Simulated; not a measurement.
# MgH2S2 (model structure): convergence and level of theory in optics

Aim: to see which settings the spectrum of MgH2S2 (model structure) depends on, and what each costs. The structure is a model built here, which may or may not match a known phase.

Method: DFT, PBE, plane-wave PAW, default files, scalar-relativistic, independent-particle optical response without local fields.

## (1) The starting structure

The cell holds 5 atoms: 2 S, 1 Mg and 2 H. Cell: a = 3.847 Å, b = 3.847 Å, c = 33.406 Å, α = 90.0°, β = 90.0°, γ = 59.8°. All O replaced by S in a single layer of MgH2O2. Vacuum lies along c. The height across the vacuum is the one that the program set for its solve, not the one typed.

## (2) Relaxation

The structure was built or cut out here, so it is relaxed before any spectrum is computed.

This step: DFT, PBE, plane-wave PAW, default files, scalar-relativistic, relaxation.

File input.yaml:

```yaml
crystal:
  lattice:
    - [3.84733118, 0.0, 0.0]
    - [1.93641195, 3.32449484, 0.0]
    - [0.0, 0.0, 19.97103023]
  atoms:
    - { symbol: S, position: [0.0, 0.0, 0.5635477] }
    - { symbol: S, position: [0.65815421, 0.65815421, 0.4364523] }
    - { symbol: Mg, position: [0.32734111, 0.33081311, 0.5] }
    - { symbol: H, position: [0.91421383, 0.07616783, 0.62025339] }
    - { symbol: H, position: [0.58198638, 0.74394038, 0.37974661] }
  periodic: [true, true, false]
kpoints:
  mp_grid: { grid: [8, 8, 1] }
scf:
  occupations: { method: fermi_dirac, width: 0.05 }
hamiltonian:
  xc: pbe
  pseudopotentials: { kind: paw }
output:
  forces: true
  stress: true
relax:
  f_tol: 0.02
  max_steps: 50
  cell: {}
```

The run is started by

```bash
$ dft run input.yaml --threads 4 --pin off --max-ram 8192MiB --backend cpu --events-out ev --progress --plain --runs-dir out
```

Numbers of over 12 decimals in the logs are rounded to 6 here.

The program printed:

```text
[...]
cell:  # Å, volume = 462.9175 Å³
    - [4.001991, -0.00440854, 0]
    - [2.010445, 3.460356, 0]
    - [0, 0, 33.406336]
  atoms:
    - { symbol: S, position: [-0.036848, 0.028751, 0.335810] }
    - { symbol: S, position: [0.629403, 0.695002, 0.262011] }
    - { symbol: Mg, position: [0.296246, 0.361908, 0.298911] }
    - { symbol: H, position: [0.962912, 0.028171, 0.376232] }
    - { symbol: H, position: [0.629983, 0.695243, 0.221589] }
[key lines of the parts left out:]
SCF converged after 6 iterations
Free energy (F): -3762.782761 eV
Fermi energy:    -3.149450 eV
P = ½ c Tr σ = 0.0057 N/m
```

Run time: 27 s. Hardware: 4 threads of INTEL XEON PLATINUM 8581C at 2.10GHz (Emerald Rapids), shared host; peak memory 0.73 GiB.

With the open boundary the program solves in a cell lengthened to 33.4 Å along the normal; volumes below are of that cell.

The steps of the relaxation:

```csv
step,energy less that of the first step (eV),largest force component (eV/Å),volume (Å³)
1,0.0000,6.7791,427.28
2,-1.0028,1.8808,437.83
3,-1.0399,1.2794,446.18
4,-1.1311,0.3085,459.77
5,-1.1519,0.1462,462.17
6,-1.1528,0.0330,462.01
7,-1.1528,0.0093,462.28
8*,-1.1558,0.0081,462.28
9,-1.1559,0.0007,462.92
10*,-1.1559,0.0007,462.92
```

Relaxation steps marked * repeat the geometry before them on a plane-wave basis chosen anew for their cell, so energy and pressure can jump there.

The run keeps the 2 symmetry operations that it works with, so distortions that break them were not tested.

| cell as run | before | after | change |
| --- | --- | --- | --- |
| a (Å) | 3.847 | 4.002 | +4.0 % |
| b (Å) | 3.847 | 4.002 | +4.0 % |
| γ (°) | 59.78 | 59.91 | +0.2 % |

The atoms that moved most (Å, along periodic axes as changes of fractional coordinates times the final cell, across vacuum about the mean position):

```csv
atom,dx,dy,dz,length
H4,0.098,-0.166,0.181,0.265
H5,0.094,-0.169,-0.181,0.265
S2,-0.041,0.128,0.036,0.139
S1,-0.090,0.100,-0.036,0.139
Mg3,-0.062,0.108,0.000,0.124
```

The relaxation ends with a largest force component of 7.2e-4 eV/Å.

## (3) Spectrum

With the density converged, the vertical transitions are summed over the zone.

This step: DFT, PBE, plane-wave PAW, default files, scalar-relativistic, independent-particle optical response without local fields.

File input.yaml:

```yaml
crystal:
  lattice:
    - [4.0019911429, -0.0044085401, 0.0]
    - [2.0104448883, 3.4603560358, 0.0]
    - [0.0, 0.0, 20.17]
  atoms:
    - { symbol: S, position: [-0.036848222, 0.0287509471, 0.5611142134] }
    - { symbol: S, position: [0.6294032649, 0.695002434, 0.4388857866] }
    - { symbol: Mg, position: [0.2962460041, 0.3619082079, 0.5] }
    - { symbol: H, position: [0.9629116764, 0.0281714055, 0.6280625811] }
    - { symbol: H, position: [0.6299828065, 0.6952425356, 0.3719374189] }
kpoints:
  mp_grid: { grid: [8, 8, 1] }
scf:
  occupations: { method: fixed }
hamiltonian:
  xc: pbe
  pseudopotentials: { kind: paw }
output:
  optics:
    e_range: [0, 12]
    de: 0.05
    sigma: 0.15
    nscf_kmesh: { grid: [12, 12, 1] }
    bands: { spectra_wanted_up_to: 12 }
```

The program printed:

```text
[...]
Crystal: 5 atoms, lattice volume = 279.499 Å³
Basis set: ecut = 420 eV, 5503 PW (Γ)
Bands: 17, of which v1, the nominal top of the filled ones, is band 12 counted from 1 (11 counted from 0)
[...]
k-points: 21 of 64 (time reversal used)
[...]
SCF 1 converged in 9 iterations: F = -3762.782813 eV  dr2 = 2.26e-12
[...]
SCF converged after 9 iterations
Free energy (F): -3762.782813 eV
[...]
Fermi energy:    -2.816503 eV
[...]
(head of the table of spectra)
# eps_inf(xx yy zz) = 1.902080 1.902018 1.902113
# eps_inf_bands = all
# eps_inf_summed_bands(xx yy zz) = 1.889607 1.889539 1.894571
# eps_inf_completed(xx yy zz) = 1.902080 1.902018 1.902113
# k_sum = mesh_cells
# eps2_relative_error = 0.0007
# eps_inf_relative_error = 0.0041
# f_sum_n_eff(xx yy zz) = 13.218336 13.217307 14.082967 of n_electrons = 24.000000
# f_sum_n_eff_momentum_only(xx yy zz) = 16.133083 16.130945 17.433686
# n_bands = 51
# n_bands_set_by = photon_energy
# valid_up_to_ev = 16.069185
# evaluated_top_ev = 93.200000
# all_electron_strengths = true
# band_completion = completed
# lanczos_steps = 8
# wanted_up_to_ev = 12.000000
# change_inside_cells = 0.0002 (estimated)
```

Run time: 26 s. Hardware: 4 threads; peak memory 1.2 GiB; 97 s of CPU time.

Read-outs, printed or worked out from the files:

* static polarisability along x: 1.448 Å
* onset (0.5 % absorbance, or the direct gap if higher): 3.541 eV
* strongest absorbance peak: 6.124 eV
* peak absorbance: 16.21 %
* least direct gap on the mesh: 3.541 eV
* bands summed: 51
* spectra valid up to: 16.07 eV
* program's estimate of the k-sum error in Im epsilon: 0.07 %
* electrons in the f-sum: 13.22

The absorbance of the free sheet, E ∥ x or y has structure finer than the step of the table below, so its rows give means over 0.5 eV, whole bins alone (the curve runs from 0 to 12 eV). Peaks (eV: height): 6.10: 16.1, 7.35: 12.6, 8.25: 12.9, 10.35: 9.05.

Table of absorbance of the free sheet, E ∥ x or y by photon energy; means over each step:

```
photon energy (eV)  absorbance of the free sheet, E ∥ x or y (%)
               3.0                                        3.0e-4
               3.5                                         0.638
               4.0                                          1.12
               4.5                                          1.14
               5.0                                          3.79
               5.5                                          5.43
               6.0                                          12.2
               6.5                                          12.4
               7.0                                          9.06
               7.5                                          11.3
               8.0                                          10.2
               8.5                                          11.6
               9.0                                          9.93
               9.5                                          7.83
              10.0                                          7.07
              10.5                                          8.23
              11.0                                          6.52
              11.5                                          6.58
```

## (4) Functional r2SCAN

Against step 3, at the same geometry, the functional and the cutoff change.

One rung up from the GGA: a meta-GGA.

This step: DFT, r2SCAN, plane-wave PAW, default files, scalar-relativistic, independent-particle optical response without local fields.

Changes to input.yaml since step 3:

```diff
@@ -16,3 +16,3 @@
 hamiltonian:
-  xc: pbe
+  xc: r2scan
   pseudopotentials: { kind: paw }
```

Total energies of two functionals don't compare. The cutoff isn't typed and follows the default for these files.

The program printed:

```text
[...]
Crystal: 5 atoms, lattice volume = 279.499 Å³
Basis set: ecut = 500 eV, 7159 PW (Γ), exchange–correlation on 120×120×600 points (64 copies of the dense FFT grid, shifted against one another)
Bands: 17, of which v1, the nominal top of the filled ones, is band 12 counted from 1 (11 counted from 0)
[...]
k-points: 21 of 64 (time reversal used)
[...]
SCF 1 converged in 9 iterations: F = -3773.515139 eV  dr2 = 8.43e-12
[...]
SCF converged after 9 iterations
Free energy (F): -3773.515139 eV
[...]
Fermi energy:    -3.057131 eV
[...]
(head of the table of spectra)
# eps_inf(xx yy zz) = 1.785690 1.785604 1.801392
# eps_inf_bands = all
# eps_inf_summed_bands(xx yy zz) = 1.772300 1.772189 1.793492
# eps_inf_completed(xx yy zz) = 1.785690 1.785604 1.801392
# k_sum = mesh_cells
# eps2_relative_error = 0.0007
# eps_inf_relative_error = 0.0045
# f_sum_n_eff(xx yy zz) = 13.782649 13.781677 14.757591 of n_electrons = 24.000000
# f_sum_n_eff_momentum_only(xx yy zz) = 15.135941 15.134288 16.409428
# n_bands = 49
# n_bands_set_by = photon_energy
# valid_up_to_ev = 16.514915
# evaluated_top_ev = 96.600000
# all_electron_strengths = true
# band_completion = completed
# lanczos_steps = 8
# wanted_up_to_ev = 12.000000
# change_inside_cells = 0.0004 (estimated)
```

It took 58 s on 4 threads; peak memory 1.7 GiB; 3.7 min of CPU time.

Numbers from this step:

```
static polarisability along x                         : 1.261 Å
onset (0.5 % absorbance, or the direct gap if higher) : 4.300 eV
strongest absorbance peak                             : 6.686 eV
peak absorbance                                       : 16.33 %
least direct gap on the mesh                          : 4.300 eV
bands summed                                          : 49
spectra valid up to                                   : 16.51 eV
electrons in the f-sum                                : 13.78
```

The runs together. Table of absorbance of the free sheet by photon energy; read off at these points:

```csv
photon energy (eV),base run (%),functional r2SCAN (%)
3.000,0,0
3.250,0.00407,0
3.500,0.542,0
3.750,1.39,0
4.000,1.09,0.00283
4.250,0.934,0.443
4.500,1.09,1.24
4.750,1.61,0.984
5.000,4.09,0.913
5.250,5.05,1.23
5.500,5.37,3.37
5.750,6.35,4.59
6.000,13.4,5.23
6.100,16.1,5.74
6.250,15.0,6.23
6.500,12.4,10.3
6.700,9.89,16.3
6.750,9.45,15.6
7.000,8.26,12.6
7.250,11.5,10.8
7.350,12.6,10.0
7.500,11.5,8.97
7.750,9.20,9.60
8.000,9.55,12.6
8.250,12.9,10.3
8.500,11.6,8.64
8.750,10.1,11.6
8.950,10.6,13.1
9.000,10.4,12.9
9.250,8.65,11.5
9.500,7.46,11.5
9.750,7.88,10.3
10.000,6.30,7.77
10.250,8.48,7.86
10.350,9.05,8.22
10.500,8.36,7.82
10.750,7.33,6.55
11.000,6.22,8.43
11.250,6.32,9.26
11.500,6.58,7.45
11.750,6.98,7.25
12.000,7.02,6.25
```

The static polarisability goes from 1.45 to 1.26 Å, the least direct gap goes from 3.54 to 4.30 eV, the onset goes from 3.54 to 4.30 eV and the strongest peak goes from 6.12 to 6.69 eV, at 2.2 times the base run's time.

## (5) Scissors of 0.8 eV

The gap is opened by hand; the transitions move up and the static response falls.

This step: DFT, PBE, plane-wave PAW, default files, scalar-relativistic, independent-particle optical response without local fields.

Changes to input.yaml since step 4:

```diff
@@ -16,3 +16,3 @@
 hamiltonian:
-  xc: r2scan
+  xc: pbe
   pseudopotentials: { kind: paw }
@@ -23,2 +23,3 @@
     sigma: 0.15
+    scissors: 0.8
     nscf_kmesh: { grid: [12, 12, 1] }
```

The program printed:

```text
[...]
Crystal: 5 atoms, lattice volume = 279.499 Å³
Basis set: ecut = 420 eV, 5503 PW (Γ)
Bands: 17, of which v1, the nominal top of the filled ones, is band 12 counted from 1 (11 counted from 0)
[...]
k-points: 21 of 64 (time reversal used)
[...]
SCF 1 converged in 9 iterations: F = -3762.782813 eV  dr2 = 2.26e-12
[...]
SCF converged after 9 iterations
Free energy (F): -3762.782813 eV
[...]
Fermi energy:    -2.816503 eV
[...]
(head of the table of spectra)
# eps_inf(xx yy zz) = 1.812493 1.812421 1.821305
# eps_inf_bands = all
# eps_inf_summed_bands(xx yy zz) = 1.798091 1.798019 1.812921
# eps_inf_completed(xx yy zz) = 1.812493 1.812421 1.821305
# k_sum = mesh_cells
# eps2_relative_error = 0.0007
# eps_inf_relative_error = 0.0043
# f_sum_n_eff(xx yy zz) = 12.990751 12.989814 13.950430 of n_electrons = 24.000000
# f_sum_n_eff_momentum_only(xx yy zz) = 15.852800 15.852225 17.291015
# n_bands = 47
# n_bands_set_by = photon_energy
# valid_up_to_ev = 16.109759
# evaluated_top_ev = 93.350000
# all_electron_strengths = true
# band_completion = completed
# lanczos_steps = 8
# wanted_up_to_ev = 12.000000
# change_inside_cells = 0.0004 (estimated)
```

Run time: 23 s. Hardware: 4 threads; peak memory 1.2 GiB; 86 s of CPU time.

Read-outs, printed or worked out from the files:

| Property | Result |
| --- | --- |
| static polarisability along x | 1.304 Å |
| onset (0.5 % absorbance, or the direct gap if higher) | 4.341 eV |
| strongest absorbance peak | 6.924 eV |
| peak absorbance | 17.90 % |
| least direct gap on the mesh | 4.341 eV |
| bands summed | 47 |
| spectra valid up to | 16.11 eV |
| electrons in the f-sum | 12.99 |

The absorbance of the free sheet has structure finer than the step of the table below, so its rows give means over 0.5 eV, whole bins alone (the curve runs from 0 to 12 eV). Peaks (eV: height): base run 6.10: 16.1, 7.35: 12.6, 8.25: 12.9, 10.35: 9.05; scissors of 0.8 eV 6.90: 17.8, 8.15: 13.7, 9.05: 14.0, 11.15: 9.67.

The runs together. The absorbance of the free sheet by photon energy; means over each step:

```csv
photon energy (eV),base run (%),scissors of 0.8 eV (%)
3.0,3.0e-4,0
3.5,0.638,0
4.0,1.12,0.0442
4.5,1.14,1.35
5.0,3.79,1.18
5.5,5.43,2.01
6.0,12.2,5.46
6.5,12.4,7.55
7.0,9.06,16.2
7.5,11.3,11.2
8.0,10.2,11.5
8.5,11.6,10.8
9.0,9.93,12.7
9.5,7.83,11.6
10.0,7.07,9.66
10.5,8.23,8.13
11.0,6.52,8.27
11.5,6.58,7.96
```

The static polarisability goes from 1.45 to 1.30 Å, the least direct gap goes from 3.54 to 4.34 eV, the onset goes from 3.54 to 4.34 eV and the strongest peak goes from 6.12 to 6.92 eV, at about the same cost.

## (6) One more variant

In this try the input is made faulty on purpose, to show what that does.

Changes to input.yaml since step 5:

```diff
@@ -15,2 +15,3 @@
   occupations: { method: fixed }
+  max_iter: 60
 hamiltonian:
@@ -20,6 +21,5 @@
   optics:
-    e_range: [0, 12]
+    e_range: [10, 10]
     de: 0.05
     sigma: 0.15
-    scissors: 0.8
     nscf_kmesh: { grid: [12, 12, 1] }
```

The program printed:

```text
Error: invalid value for `output.optics.e_range`: [10, 10] eV must be finite with min < max
```

Run time: 0.05 s. Hardware: 4 threads; peak memory 0.096 GiB.

The run ended with an error.

The program's message: “Error: invalid value for `output.optics.e_range`: [10, 10] eV must be finite with min < max”

The change that led to it: output.optics.e_range = [10, 10].

The base run's input doesn't have this fault.

## (7) Cutoff, 600 eV

The plane-wave cutoff bounds the basis of the wave functions.

Changes to input.yaml since step 6:

```diff
@@ -15,3 +15,2 @@
   occupations: { method: fixed }
-  max_iter: 60
 hamiltonian:
@@ -19,5 +18,7 @@
   pseudopotentials: { kind: paw }
+basis:
+  ecutwfc: 600
 output:
   optics:
-    e_range: [10, 10]
+    e_range: [0, 12]
     de: 0.05
```

The program printed:

```text
[...]
Crystal: 5 atoms, lattice volume = 279.499 Å³
Basis set: ecut = 600 eV, 9203 PW (Γ)
Bands: 17, of which v1, the nominal top of the filled ones, is band 12 counted from 1 (11 counted from 0)
[...]
k-points: 21 of 64 (time reversal used)
[...]
SCF 1 converged in 9 iterations: F = -3762.788098 eV  dr2 = 1.96e-12
[...]
SCF converged after 9 iterations
Free energy (F): -3762.788098 eV
[...]
Fermi energy:    -2.816702 eV
[...]
(head of the table of spectra)
# eps_inf(xx yy zz) = 1.902178 1.902110 1.902224
# eps_inf_bands = all
# eps_inf_summed_bands(xx yy zz) = 1.889158 1.889091 1.894444
# eps_inf_completed(xx yy zz) = 1.902178 1.902110 1.902224
# k_sum = mesh_cells
# eps2_relative_error = 0.0007
# eps_inf_relative_error = 0.0043
# f_sum_n_eff(xx yy zz) = 13.164474 13.163402 14.051928 of n_electrons = 24.000000
# f_sum_n_eff_momentum_only(xx yy zz) = 16.068280 16.066903 17.401854
# n_bands = 50
# n_bands_set_by = photon_energy
# valid_up_to_ev = 15.912509
# evaluated_top_ev = 93.200000
# all_electron_strengths = true
# band_completion = completed
# lanczos_steps = 9
# wanted_up_to_ev = 12.000000
# change_inside_cells = 0.0003 (estimated)
```

Wall time 44 s (4 threads); peak memory 1.6 GiB; 2.8 min of CPU time.

This step gave:

* static polarisability along x: 1.448 Å
* onset (0.5 % absorbance, or the direct gap if higher): 3.541 eV
* strongest absorbance peak: 6.124 eV
* peak absorbance: 16.20 %
* least direct gap on the mesh: 3.541 eV
* bands summed: 50
* spectra valid up to: 15.91 eV
* electrons in the f-sum: 13.16

(Part 1 of 2 ends here.)

[Logs are printed without paths, hosts, clocks, repeated set-up lines and the standing remarks that a program may print on its own settings, such as how far it seeks lower states.]

[Hosts, paths, dates, database ids (printed as entryN), source tags and the programs' standing remarks are cut or masked in the printed files.]
